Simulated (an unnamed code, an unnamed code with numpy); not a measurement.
## GaN: strain of the first free axis against imposed strain, fitted and tested on a withheld row

System: GaN, 1 Ga and 1 N in the cell. From the study “GaN under biaxial strain, [001] free”.

Method: DFT r2SCAN, spin-orbit coupling, plane waves, PAW; PAW set soft_1 (unnamed code). Settings shared by all rows: cutoff 600 eV, 8×8×8 k-mesh. Under compression the gap changes by +30 meV for each per cent of compression (line through 5 points, worst residual 0 meV). Under tension the gap changes by -119 meV for each per cent of tension (line through 5 points, worst residual 1 meV). Semilocal functionals usually give gaps that are too small, and light masses that are too light along with them.

In-plane strain imposed, axis [001] free.

The table, with one value held back:

```
imposed strain  strain of the first free axis
         -0.02                        0.02088
        -0.015                        0.01574
         -0.01                        0.01059
        -0.005                        0.00534
             0                        0.00000
         0.005                              ?
          0.01                       -0.01083
         0.015                       -0.01633
          0.02                       -0.02203
```

Q: Fit the rows given and predict the strain of the first free axis at imposed strain = 0.005.

**Law.** Within linear elasticity a free axis answers in proportion to the imposed strain x; a constant takes up the residual stress of the start and a quadratic term the anharmonic part. In symbols, η = c0 + c1 x + c2 x².

**Fit.** Least squares on 8 rows gives c0 = 2.0616e-5, c1 = -1.07134 and c2 = -1.46552.

```
imposed strain  computed        fit  computed − fit
         -0.02   0.02088   0.020861        0.000019
        -0.015   0.01574   0.015761       -0.000021
         -0.01   0.01059   0.010587        0.000003
        -0.005   0.00534   0.005341       -0.000001
             0   0.00000   0.000021       -0.000021
          0.01  -0.01083  -0.010839        0.000009
         0.015  -0.01633  -0.016379        0.000049
          0.02  -0.02203  -0.021992       -0.000038
```

The ratio is c1 = -1.07, which is −2C12/C11.

**Prediction.** At imposed strain = 0.005 the law predicts -0.005373. The computed value is -0.00534, 0.000033 above the prediction (0.6 % of it). The row lies between fitted rows, so this is an interpolation. The miss is 1.3 times the rms residual of the fit, 0.000025.

Wall times in the study that this comes from, which may hold more runs than are used here (unnamed code, r2SCAN, spin-orbit, GaN, 2 atoms, k-mesh 8×8×8, cutoff 600 eV), all on 4 threads of Intel Xeon at 2.50GHz (Skylake/Cascade Lake), shared host:

| run | dense mesh | runs | wall time |
| --- | --- | --- | --- |
| SCF | – | 20 | 9.3 to 18 s each |
| cell relaxation | – | 2 | 18 to 37 s each |
| SCF, dense-mesh levels and bands, from a saved state | 16×16×16 | 1 | 28 s |
| SCF and states at listed k-points, from a saved state | – | 11 | 13 to 32 s each |
| SCF, dense-mesh levels and bands, from a saved state | 12×12×12 | 8 | 31 to 41 s each |

Each time is that of one step. Some steps read the files of earlier runs, which need not all be listed here.

[Launcher and loader lines and one remark on files are left out of these logs.]

[Logs are printed without paths, hosts, clocks, repeated set-up lines and the standing remarks that a program may print on its own settings, such as how far it seeks lower states.]

[Hosts, paths, dates, database ids (printed as entryN), source tags and the programs' standing remarks are cut or masked in the printed files.]
